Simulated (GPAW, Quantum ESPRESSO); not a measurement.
# Core-hole calculation of the Sn K edge in SnSe (Fm-3m), part 3 of 4

Do two independent programs agree on the Sn K edge of SnSe (Fm-3m)? The same cell and functional are run with XSpectra and with GPAW.

Quantum ESPRESSO 7.5 and GPAW 26.7.0; core-hole supercells, plane-wave PAW LDA.

So far. Step 7 (Spectrum with XCH, Sn atom 1 (Quantum ESPRESSO)): Main maxima below 30 eV (height): 2.9 eV (1.13) and 25.7 eV (1.18).  Step 8 (Ground state of the crystal (GPAW)): The mesh shows a gap of 0.73 eV, so the hole is first treated in a charged cell, without the excited electron.

### Step 9. Spectrum without a core hole, Sn atom 1 (GPAW)

Level of this step: X-ray absorption from dipole matrix elements to empty bands, plane-wave PAW LDA (GPAW).

This cheap baseline ignores the attraction of the hole: it shows the absorber's empty states as they are in the ground state. The data set with a hole of occupation 0 only carries the core orbital.

Input file xas.py:

```python
import numpy as np
from ase import Atoms
from ase.parallel import parprint, paropen
from gpaw import GPAW, PW, FermiDirac, Mixer, MixerDif, setup_paths
from gpaw.test import gen
setup_paths.insert(0, '.')
gen('Sn', name='nch1s', xcname='LDA', corehole=(1, 0, 0), write_xml=True)
from gpaw.mpi import world
world.barrier()

atoms = Atoms('SnSe',
    cell=[[0, 3.01, 3.01],
     [3.01, 0, 3.01],
     [3.01, 3.01, 0]],
    scaled_positions=[[0, 0, 0],
     [0.5, 0.5, 0.5]],
    pbc=True)
atoms.calc = calc = GPAW(legacy_gpaw=True, mode=PW(500), xc='LDA', setups={0: 'nch1s'},
    kpts={'size': (7, 7, 7), 'gamma': True}, occupations=FermiDirac(0.02),
    charge=0, mixer=Mixer(0.1, 5, 50), maxiter=150,
    convergence={'density': 0.0001}, txt='scf.txt')
energy = atoms.get_potential_energy() + calc.get_reference_energy()
ef = calc.get_fermi_level()
out = dict(energy=energy, fermi=ef, forces=atoms.get_forces().tolist())
parprint(f'all-electron energy {energy:.4f} eV, Fermi level {ef:.4f} eV')
ev = np.array([[calc.get_eigenvalues(k, s) for k in range(len(calc.get_ibz_k_points()))] for s in range(calc.get_number_of_spins())])
out['homo'], out['lumo'], out['counts'] = ev[ev < ef].max(), ev[ev > ef].min(), sorted(set((ev < ef).sum((0, 2)).tolist()))
out['filled'] = (ev[:, 0] < ef).sum(1).tolist()

from ase.units import Ha
from gpaw.xas import dipole_matrix_elements
nb = int(calc.get_number_of_electrons() / 2) + 36
top = nb
nscf = calc.fixed_density(kpts={'size': (7, 7, 7), 'gamma': True},
    convergence={'eigenstates': 1.0}, txt='nscf.txt')
nscf.diagonalize_full_hamiltonian(nbands=nb)
cell = atoms.cell.array
ops = [cell.T @ U.T @ np.linalg.inv(cell.T) for U in nscf.wfs.kd.symmetry.op_scc]
filled = [10]  # bands filled in the ground state, by spin
E = np.arange(-25, 34, 0.1)
fwhm = np.interp(E, [4, 25], [8.49, 8.49])
Y, X, zero, highest = 0, 0, 1e9, 1e9
for spin in range(nscf.get_number_of_spins()):
    wfs = nscf.wfs
    A = dipole_matrix_elements(wfs.setups[0])
    eps = np.zeros((wfs.kd.nibzkpts, nb))
    d = np.zeros((3, A.shape[1], wfs.kd.nibzkpts, nb), complex)
    for kpt in wfs.kpt_u:
        if kpt.s == spin and 0 in kpt.P_ani:
            eps[kpt.k] = kpt.eps_n * Ha
            d[:, :, kpt.k] = (kpt.weight * wfs.nspins / 2) ** 0.5 * np.inner(A, kpt.P_ani[0])
    world.sum(eps)
    world.sum(d)
    T = np.einsum('amkn,bmkn->abkn', d, d.conj()).real
    T = sum(np.einsum('ai,ijkn,bj->abkn', R, T, R) for R in ops) / len(ops)
    empty = np.ones_like(eps, bool) & (np.arange(nb) >= filled[spin])
    zero, highest = min(zero, eps[empty].min()), min(highest, eps[:, top - 1].min())
    lines = [(eps, T, empty)] if spin == 0 else lines + [(eps, T, empty)]
for eps, T, empty in lines:
    f = np.einsum('aakn->akn', T).reshape(3, -1)
    x = eps.ravel() - zero
    w = np.interp(x, E, fwhm) / 2.35482
    g = np.exp(-0.5 * ((E[:, None] - x) / w) ** 2) / (w * (2 * np.pi) ** 0.5)
    Y = Y + (f * empty.ravel()) @ g.T
    X = X + (f * ~empty.ravel()) @ g.T
out.update(E=E.round(2).tolist(), xas=Y.tolist(), xes=X.tolist(), zero=zero, valid=highest - zero, nk=len(eps), nb=nb)
for i in range(0, len(E), 10):
    parprint(f'{E[i]:7.2f}', *(f'{v:10.3e}' for v in Y[:, i]))
import json
with paropen('out.json', 'w') as f:
    json.dump(out, f)
```

Launch:

```console
$ OMP_NUM_THREADS=1 mpirun -n 4 gpaw python xas.py
```

Numbers of over 12 decimals in the logs are rounded to 6 here.

What it wrote:

```text
Input parameters:
  convergence: {density: 0.0001}
  kpts: {gamma: True,
         size: (7, 7, 7)}
  maxiter: 150
  mixer: {backend: pulay,
          beta: 0.1,
          method: separate,
          nmaxold: 5,
          weight: 50}
  mode: {ecut: 500.0,
         name: pw}
  occupations: {fixmagmom: False,
                name: fermi-dirac,
                width: 0.02}
  setups: {0: nch1s}

Initialize ...

[...]
*d    :     0.047837
--------------------------------

Diagonalizing with gridspacing h=0.050

state   all-electron     PAW
-------------------------------
5s:      -0.396843    -0.397377
5p:      -0.142200    -0.142842
4d:      -0.952163    -0.953074
*f:                    0.066259
-------------------------------
all-electron energy -233892.4519 eV, Fermi level 5.9557 eV
[...]
32.00  1.341e-08  1.341e-08  1.341e-08
  33.00  1.236e-08  1.236e-08  1.236e-08
[key lines of the parts left out:]
Converged after 12 iterations.
Dipole moment: (0.000000, 0.000000, 0.000000) |e|*Ang
Free energy:     -9.691436
Fermi level: 5.95574
```

Hardware: 4 MPI ranks of Arm Neoverse V1, shared host.

The Sn K spectrum, Sn atom 1, no core hole (energy from the lowest empty level; intensity scaled to a mean of 1 over the first 20 eV):

| E (eV) | intensity |
| --- | --- |
| -2.0 | 0.64 |
| -1.5 | 0.74 |
| -1.0 | 0.84 |
| -0.5 | 0.94 |
| 0.0 | 1.04 |
| 0.5 | 1.13 |
| 1.0 | 1.21 |
| 1.5 | 1.27 |
| 2.0 | 1.32 |
| 2.5 | 1.36 |
| 3.0 | 1.38 |
| 3.5 | 1.38 |
| 4.0 | 1.36 |
| 4.5 | 1.34 |
| 5.0 | 1.30 |
| 5.5 | 1.25 |
| 6.0 | 1.20 |
| 6.5 | 1.14 |
| 7.0 | 1.09 |
| 7.5 | 1.04 |
| 8.0 | 0.99 |
| 8.5 | 0.95 |
| 9.0 | 0.91 |
| 9.5 | 0.88 |
| 10.0 | 0.86 |
| 10.5 | 0.84 |
| 11.0 | 0.83 |
| 11.5 | 0.82 |
| 12.0 | 0.82 |
| 12.5 | 0.82 |
| 13.0 | 0.82 |
| 13.5 | 0.82 |
| 14.0 | 0.82 |
| 14.5 | 0.82 |
| 15.0 | 0.82 |
| 15.5 | 0.82 |
| 16.0 | 0.82 |
| 16.5 | 0.82 |
| 17.0 | 0.82 |
| 17.5 | 0.82 |
| 18.0 | 0.83 |
| 18.5 | 0.83 |
| 19.0 | 0.83 |
| 19.5 | 0.84 |
| 20.0 | 0.84 |
| 20.5 | 0.85 |
| 21.0 | 0.86 |
| 21.5 | 0.88 |
| 22.0 | 0.89 |
| 22.5 | 0.91 |
| 23.0 | 0.92 |
| 23.5 | 0.93 |
| 24.0 | 0.95 |
| 24.5 | 0.95 |
| 25.0 | 0.96 |
| 25.5 | 0.96 |
| 26.0 | 0.96 |
| 26.5 | 0.95 |
| 27.0 | 0.94 |
| 27.5 | 0.93 |
| 28.0 | 0.91 |
| 28.5 | 0.89 |
| 29.0 | 0.87 |
| 29.5 | 0.85 |
| 30.0 | 0.83 |
| 30.5 | 0.81 |
| 31.0 | 0.78 |
| 31.5 | 0.76 |
| 32.0 | 0.73 |

Main maxima below 28 eV (height): 3.2 eV (1.38) and 25.4 eV (0.96). 

The same matrix elements for filled bands give the Sn K emission of Sn atom 1 (ground-state approximation; energy from the lowest empty level, largest value 1):

| E (eV) | emission |
| --- | --- |
| -24.00 | 0.00 |
| -23.25 | 0.00 |
| -22.50 | 0.00 |
| -21.75 | 0.00 |
| -21.00 | 0.00 |
| -20.25 | 0.00 |
| -19.50 | 0.01 |
| -18.75 | 0.01 |
| -18.00 | 0.01 |
| -17.25 | 0.02 |
| -16.50 | 0.02 |
| -15.75 | 0.03 |
| -15.00 | 0.04 |
| -14.25 | 0.05 |
| -13.50 | 0.06 |
| -12.75 | 0.08 |
| -12.00 | 0.11 |
| -11.25 | 0.15 |
| -10.50 | 0.21 |
| -9.75 | 0.28 |
| -9.00 | 0.37 |
| -8.25 | 0.48 |
| -7.50 | 0.59 |
| -6.75 | 0.71 |
| -6.00 | 0.82 |
| -5.25 | 0.91 |
| -4.50 | 0.97 |
| -3.75 | 1.00 |
| -3.00 | 0.99 |
| -2.25 | 0.95 |
| -1.50 | 0.87 |
| -0.75 | 0.77 |
| 0.00 | 0.66 |
| 0.75 | 0.54 |
| 1.50 | 0.42 |
| 2.25 | 0.32 |
| 3.00 | 0.24 |

Emission maxima: -3.6 eV (1.00).

### Step 10. Reference energy of the supercell (GPAW)

Total energies of two programs can't be mixed, so the cell and mesh of GPAW's hole run get a reference energy of their own.

Input file scf.py:

```python
import numpy as np
from ase import Atoms
from ase.parallel import parprint, paropen
from gpaw import GPAW, PW, FermiDirac, Mixer, MixerDif, setup_paths
from gpaw.test import gen
setup_paths.insert(0, '.')
gen('Sn', name='nch1s', xcname='LDA', corehole=(1, 0, 0), write_xml=True)
from gpaw.mpi import world
world.barrier()

atoms = Atoms('Sn4Se4',
    cell=[[0, -6.02, 0],
     [-6.02, 0, 0],
     [0, 0, -6.02]],
    scaled_positions=[[0, 0, 0],
     [0.5, 0, 0.5],
     [0, 0.5, 0.5],
     [0.5, 0.5, 0],
     [0.5, 0.5, 0.5],
     [0, 0.5, 0],
     [0.5, 0, 0],
     [0, 0, 0.5]],
    pbc=True)
atoms.calc = calc = GPAW(legacy_gpaw=True, mode=PW(500), xc='LDA', setups={0: 'nch1s'},
    kpts={'size': (3, 3, 3), 'gamma': True}, occupations=FermiDirac(0.02),
    charge=0, mixer=Mixer(0.1, 5, 50), maxiter=150,
    convergence={'density': 0.0001}, txt='scf.txt')
energy = atoms.get_potential_energy() + calc.get_reference_energy()
ef = calc.get_fermi_level()
out = dict(energy=energy, fermi=ef, forces=atoms.get_forces().tolist())
parprint(f'all-electron energy {energy:.4f} eV, Fermi level {ef:.4f} eV')
ev = np.array([[calc.get_eigenvalues(k, s) for k in range(len(calc.get_ibz_k_points()))] for s in range(calc.get_number_of_spins())])
out['homo'], out['lumo'], out['counts'] = ev[ev < ef].max(), ev[ev > ef].min(), sorted(set((ev < ef).sum((0, 2)).tolist()))
out['filled'] = (ev[:, 0] < ef).sum(1).tolist()
import json
with paropen('out.json', 'w') as f:
    json.dump(out, f)
```

Launch:

```console
$ OMP_NUM_THREADS=1 mpirun -n 4 gpaw python scf.py
```

What it wrote:

```text
Input parameters:
  convergence: {density: 0.0001}
  kpts: {gamma: True,
         size: (3, 3, 3)}
  maxiter: 150
  mixer: {backend: pulay,
          beta: 0.1,
          method: separate,
          nmaxold: 5,
          weight: 50}
  mode: {ecut: 500.0,
         name: pw}
  occupations: {fixmagmom: False,
                name: fermi-dirac,
                width: 0.02}
  setups: {0: nch1s}

Initialize ...

[...]
*s    :     0.603157
5p(2) :    -0.142200     1.024228
*p    :     0.857800
4d(10):    -0.952163     0.215312
*d    :     0.047837
--------------------------------

Diagonalizing with gridspacing h=0.050

state   all-electron     PAW
-------------------------------
5s:      -0.396843    -0.397377
5p:      -0.142200    -0.142842
4d:      -0.952163    -0.953074
*f:                    0.066259
-------------------------------
all-electron energy -935570.3290 eV, Fermi level 6.0116 eV
[key lines of the parts left out:]
Converged after 12 iterations.
Dipole moment: (0.000000, 0.000000, 0.000000) |e|*Ang
Free energy:    -39.287240
Fermi level: 6.01162
```

Reference energy: -935570.329 eV with the cores included.

### Step 11. Spectrum with FCH, Sn atom 1 (GPAW)

The holes are 6.0 Å apart. In GPAW the data set carries the hole's charge, so charge=0 means a charged cell and charge=-1 a neutral one. The excited electron is left out and a uniform background balances the charge. After the field has converged, empty bands are computed with the density fixed and the dipole matrix elements are summed.

Changes to xas.py since step 9:

```diff
@@ -6,3 +6,3 @@
 setup_paths.insert(0, '.')
-gen('Sn', name='nch1s', xcname='LDA', corehole=(1, 0, 0), write_xml=True)
+gen('Sn', name='fch1s', xcname='LDA', corehole=(1, 0, 1), write_xml=True)
 from gpaw.mpi import world
@@ -10,11 +10,17 @@
 
-atoms = Atoms('SnSe',
-    cell=[[0, 3.01, 3.01],
-     [3.01, 0, 3.01],
-     [3.01, 3.01, 0]],
+atoms = Atoms('Sn4Se4',
+    cell=[[0, -6.02, 0],
+     [-6.02, 0, 0],
+     [0, 0, -6.02]],
     scaled_positions=[[0, 0, 0],
-     [0.5, 0.5, 0.5]],
+     [0.5, 0, 0.5],
+     [0, 0.5, 0.5],
+     [0.5, 0.5, 0],
+     [0.5, 0.5, 0.5],
+     [0, 0.5, 0],
+     [0.5, 0, 0],
+     [0, 0, 0.5]],
     pbc=True)
-atoms.calc = calc = GPAW(legacy_gpaw=True, mode=PW(500), xc='LDA', setups={0: 'nch1s'},
-    kpts={'size': (7, 7, 7), 'gamma': True}, occupations=FermiDirac(0.02),
+atoms.calc = calc = GPAW(legacy_gpaw=True, mode=PW(500), xc='LDA', setups={0: 'fch1s'},
+    kpts={'size': (3, 3, 3), 'gamma': True}, occupations=FermiDirac(0.02),
     charge=0, mixer=Mixer(0.1, 5, 50), maxiter=150,
@@ -31,11 +37,10 @@
 from gpaw.xas import dipole_matrix_elements
-nb = int(calc.get_number_of_electrons() / 2) + 36
-top = nb
-nscf = calc.fixed_density(kpts={'size': (7, 7, 7), 'gamma': True},
-    convergence={'eigenstates': 1.0}, txt='nscf.txt')
-nscf.diagonalize_full_hamiltonian(nbands=nb)
+nb = int(calc.get_number_of_electrons() / 2) + 132
+top, nb = nb, nb + 8 + nb // 12
+nscf = calc.fixed_density(kpts={'size': (4, 4, 4), 'gamma': True}, nbands=nb,
+    convergence={'bands': top, 'eigenstates': 1e-5}, maxiter=60, txt='nscf.txt')
 cell = atoms.cell.array
 ops = [cell.T @ U.T @ np.linalg.inv(cell.T) for U in nscf.wfs.kd.symmetry.op_scc]
-filled = [10]  # bands filled in the ground state, by spin
-E = np.arange(-25, 34, 0.1)
+filled = [40]  # bands filled in the ground state, by spin
+E = np.arange(-6, 34, 0.1)
 fwhm = np.interp(E, [4, 25], [8.49, 8.49])
```

Launch:

```console
$ OMP_NUM_THREADS=1 mpirun -n 4 gpaw python xas.py
```

What it wrote:

```text
Input parameters:
  convergence: {density: 0.0001}
  kpts: {gamma: True,
         size: (3, 3, 3)}
  maxiter: 150
  mixer: {backend: pulay,
          beta: 0.1,
          method: separate,
          nmaxold: 5,
          weight: 50}
  mode: {ecut: 500.0,
         name: pw}
  occupations: {fixmagmom: False,
                name: fermi-dirac,
                width: 0.02}
  setups: {0: fch1s}

Initialize ...

[... PAW data sets ...]

Reference energy: -906266.524084  # eV

Spin-paired calculation

[... convergence settings ...]
Symmetries present (total): 48
  [... symmetry matrices ...]

27 k-points: 3 x 3 x 3 Monkhorst-Pack grid
4 k-points in the irreducible part of the Brillouin zone
       k-points in crystal coordinates                weights
   0:     0.00000000    0.00000000    0.00000000          1/27
   1:     0.33333333    0.00000000    0.00000000          6/27
   2:     0.33333333    0.33333333    0.00000000         12/27
   3:     0.33333333    0.33333333    0.33333333          8/27

Wave functions: Plane wave expansion
  Cutoff energy: 500.000 eV
  Number of coefficients (min, max): 5497, 5554
  Pulay-stress correction: 0.000000 eV/Ang^3 (de/decut=0.000000)
  Using FFTW library
  Wavefunction extrapolation:
    Improved wavefunction reuse through dual PAW basis

Occupation numbers: Fermi-Dirac:
  width: 0.0200  # eV

Eigensolver
   Davidson(niter=2)

Densities:
  Coarse grid: 32*32*32 grid
  Fine grid: 64*64*64 grid
  Total Charge: 1.000000

Density mixing:
  Method: separate
  Backend: pulay
  Linear mixing parameter: 0.1
  old densities: 5
  Width of damping distribution: 1.1
  Damping of long wavelength oscillations: 50

[... Hamiltonian set-up ...]
Number of atoms: 8
Number of atomic orbitals: 52
Number of bands in calculation: 52
Number of valence electrons: 80
Bands to converge: occupied

... initialized

Initializing position-dependent things.

Density initialized from atomic densities
Creating initial wave functions:
  52 bands from LCAO basis set

         Se     Sn
       Sn     Se

         Sn     Se
       Se     Sn

Atomic positions and initial magnetic moments

Positions:
   0 Sn     0.000000    0.000000    0.000000    ( 0.0000,  0.0000,  0.0000)
   1 Sn     0.000000   -3.010000   -3.010000    ( 0.0000,  0.0000,  0.0000)
   2 Sn    -3.010000    0.000000   -3.010000    ( 0.0000,  0.0000,  0.0000)
   3 Sn    -3.010000   -3.010000    0.000000    ( 0.0000,  0.0000,  0.0000)
   4 Se    -3.010000   -3.010000   -3.010000    ( 0.0000,  0.0000,  0.0000)
   5 Se    -3.010000    0.000000    0.000000    ( 0.0000,  0.0000,  0.0000)
   6 Se     0.000000   -3.010000    0.000000    ( 0.0000,  0.0000,  0.0000)
   7 Se     0.000000    0.000000   -3.010000    ( 0.0000,  0.0000,  0.0000)

Unit cell:
           periodic     x           y           z      points  spacing
  1. axis:    yes    0.000000   -6.020000    0.000000    32     0.1881
  2. axis:    yes   -6.020000    0.000000    0.000000    32     0.1881
  3. axis:    yes    0.000000    0.000000   -6.020000    32     0.1881

  Lengths:   6.020000   6.020000   6.020000
  Angles:   90.000000  90.000000  90.000000

Effective grid spacing dv^(1/3) = 0.1881

iter:   1   -53.984775
iter:   2   -53.430271   -1.53  -1.26
iter:   3   -53.228021   -2.57  -1.43
iter:   4   -52.982950   -2.35  -1.51
iter:   5   -52.957469   -3.15  -1.83
iter:   6   -52.952394c  -3.79  -2.29
iter:   7   -52.950608c  -4.49  -2.70
iter:   8   -52.950493c  -5.06  -3.17
iter:   9   -52.950370c  -5.37  -3.22
iter:  10   -52.950367c  -5.88  -3.59
iter:  11   -52.950366c  -6.58  -3.80
iter:  12   -52.950367c  -6.61  -3.91
iter:  13   -52.950365c  -7.54c -4.21c

Converged after 13 iterations.

Dipole moment: (0.000000, 0.000000, 0.000000) |e|*Ang

Energy contributions relative to reference atoms: (reference = -906266.524084)

Kinetic:         -8.335724
Potential:      -15.566765
External:        +0.000000
XC:             -29.126357
Entropy (-ST):   -0.000000
Local:           +0.078481
SIC:             +0.000000
--------------------------
Free energy:    -52.950365
Extrapolated:   -52.950365

Showing only first 2 kpts
 Kpt  Band  Eigenvalues  Occupancy
  0    38      3.62987    2.00000
  0    39      3.62987    2.00000
  0    40      8.83019    0.00000
  0    41      8.83019    0.00000

  1    38      4.05533    2.00000
  1    39      4.90004    2.00000
  1    40      6.34200    0.00000
[...]
Fermi level: 5.69732

Gap: 0.728 eV
Transition (v -> c):
  (s=0, k=2, n=39, [0.33, 0.33, 0.00]) -> (s=0, k=3, n=40, [0.33, 0.33, 0.33])
Direct/indirect transitions are different
Direct gap: 0.818 eV
Transition at: (s=0, k=2, n=39, [0.33, 0.33, 0.00])

Forces in eV/Ang:
  0 Sn   -0.00000   -0.00000   -0.00000
  1 Sn    0.00000   -0.00000    0.00000
  2 Sn   -0.00000    0.00000    0.00000
  3 Sn    0.00000   -0.00000    0.00000
  4 Se   -0.00000   -0.00000    0.00000
  5 Se    0.00000   -0.00000   -0.00000
  6 Se   -0.00000    0.00000   -0.00000
  7 Se   -0.00000   -0.00000    0.00000
Scalar-relativistic atomic LDA calculation for Sn (Tin, Z=50)
Core hole in 1s state (1s occupation: 1.0)
750 radial gridpoints.
|------------------------------------------------|
|------------------------------------------------|
[... the atom generator's iteration count ...]

Energy contributions:
-------------------------
Kinetic:    +5276.056261
XC:          -143.890541
Potential: -10225.661103
-------------------------
Total:      -5093.495383

state      eigenvalue         ekin         rmax
-----------------------------------------------
1s^1.0 : -1088.196241  1367.904766        0.019
2s^2.0 :  -167.334963   290.036643        0.105
2p^6.0 :  -152.111082   277.465433        0.083
3s^2.0 :   -33.069662    83.401320        0.303
3p^6.0 :   -27.833859    78.099019        0.294
3d^10.0:   -19.332510    71.560928        0.244
4s^2.0 :    -5.688765    22.953194        0.727
4p^6.0 :    -4.044466    19.741147        0.763
4d^10.0:    -1.556882    13.630167        0.846
5s^2.0 :    -0.761474     3.525616        1.879
5p^2.0 :    -0.450294     2.286700        2.241
-----------------------------------------------
(units: Bohr and Hartree)

Generating PAW setup
Kinetic energy of the core from tauc = 5260.686108730145
Cutoffs:
rc(s)=2.270
rc(p)=2.400
rc(d)=2.240
rc(vbar)=2.250
rc(comp)=2.260
rc(nct)=2.400

Kinetic energy of the core states: 5128.129960
Charge: 1.0
Core electrons: 35.0
Valence electrons: 14.0
Pseudo-core charge: 0.221958
Shape function alpha=1.958
Pseudo-electron charge 6.372038
state    eigenvalue         norm
--------------------------------
5s(2) :    -0.761474     1.228420
*s    :     0.238526
5p(2) :    -0.450294     1.048618
*p    :     0.549706
4d(10):    -1.556882     0.159600
*d    :    -0.556882
--------------------------------

Diagonalizing with gridspacing h=0.050

state   all-electron     PAW
-------------------------------
5s:      -0.761474    -0.762236
5p:      -0.450294    -0.451667
4d:      -1.556882    -1.557625
*f:                   -0.025424
-------------------------------
all-electron energy -906319.4744 eV, Fermi level 5.6973 eV
[...]
31.00  1.437e-08  1.437e-08  1.437e-08
  32.00  1.414e-08  1.414e-08  1.414e-08
  33.00  1.395e-08  1.395e-08  1.395e-08
```

The Sn K spectrum, Sn atom 1, full core hole (charged cell) (energy from the lowest empty level; intensity scaled to a mean of 1 over the first 20 eV):

| E (eV) | intensity |
| --- | --- |
| -2.0 | 0.75 |
| -1.0 | 0.97 |
| 0.0 | 1.17 |
| 1.0 | 1.32 |
| 2.0 | 1.40 |
| 3.0 | 1.41 |
| 4.0 | 1.34 |
| 5.0 | 1.23 |
| 6.0 | 1.10 |
| 7.0 | 0.98 |
| 8.0 | 0.89 |
| 9.0 | 0.83 |
| 10.0 | 0.81 |
| 11.0 | 0.81 |
| 12.0 | 0.82 |
| 13.0 | 0.83 |
| 14.0 | 0.85 |
| 15.0 | 0.85 |
| 16.0 | 0.86 |
| 17.0 | 0.86 |
| 18.0 | 0.87 |
| 19.0 | 0.88 |
| 20.0 | 0.90 |
| 21.0 | 0.93 |
| 22.0 | 0.96 |
| 23.0 | 0.99 |
| 24.0 | 1.01 |
| 25.0 | 1.02 |
| 26.0 | 1.01 |
| 27.0 | 0.98 |
| 28.0 | 0.95 |
| 29.0 | 0.92 |
| 30.0 | 0.89 |
| 31.0 | 0.87 |
| 32.0 | 0.85 |

Main maxima below 28 eV (height): 2.6 eV (1.42) and 24.8 eV (1.02). 

(Part 3 of 4 ends here.)

[Banner, clock and machine lines of the logs are left out without a mark of their own.]

[Logs are printed without paths, hosts, clocks, repeated set-up lines and the standing remarks that a program may print on its own settings, such as how far it seeks lower states.]

[Hosts, paths, dates, database ids (printed as entryN), source tags and the programs' standing remarks are cut or masked in the printed files.]

[Lists of maxima count a maximum above −3 eV only where it reaches 4 % of the highest in the window and stands out from its surroundings by 2 % of it (1.5 % where it reaches 55 %); shoulders and weaker maxima are passed over, and of the rest the first, up to two pre-edge ones and the few strongest are named.]
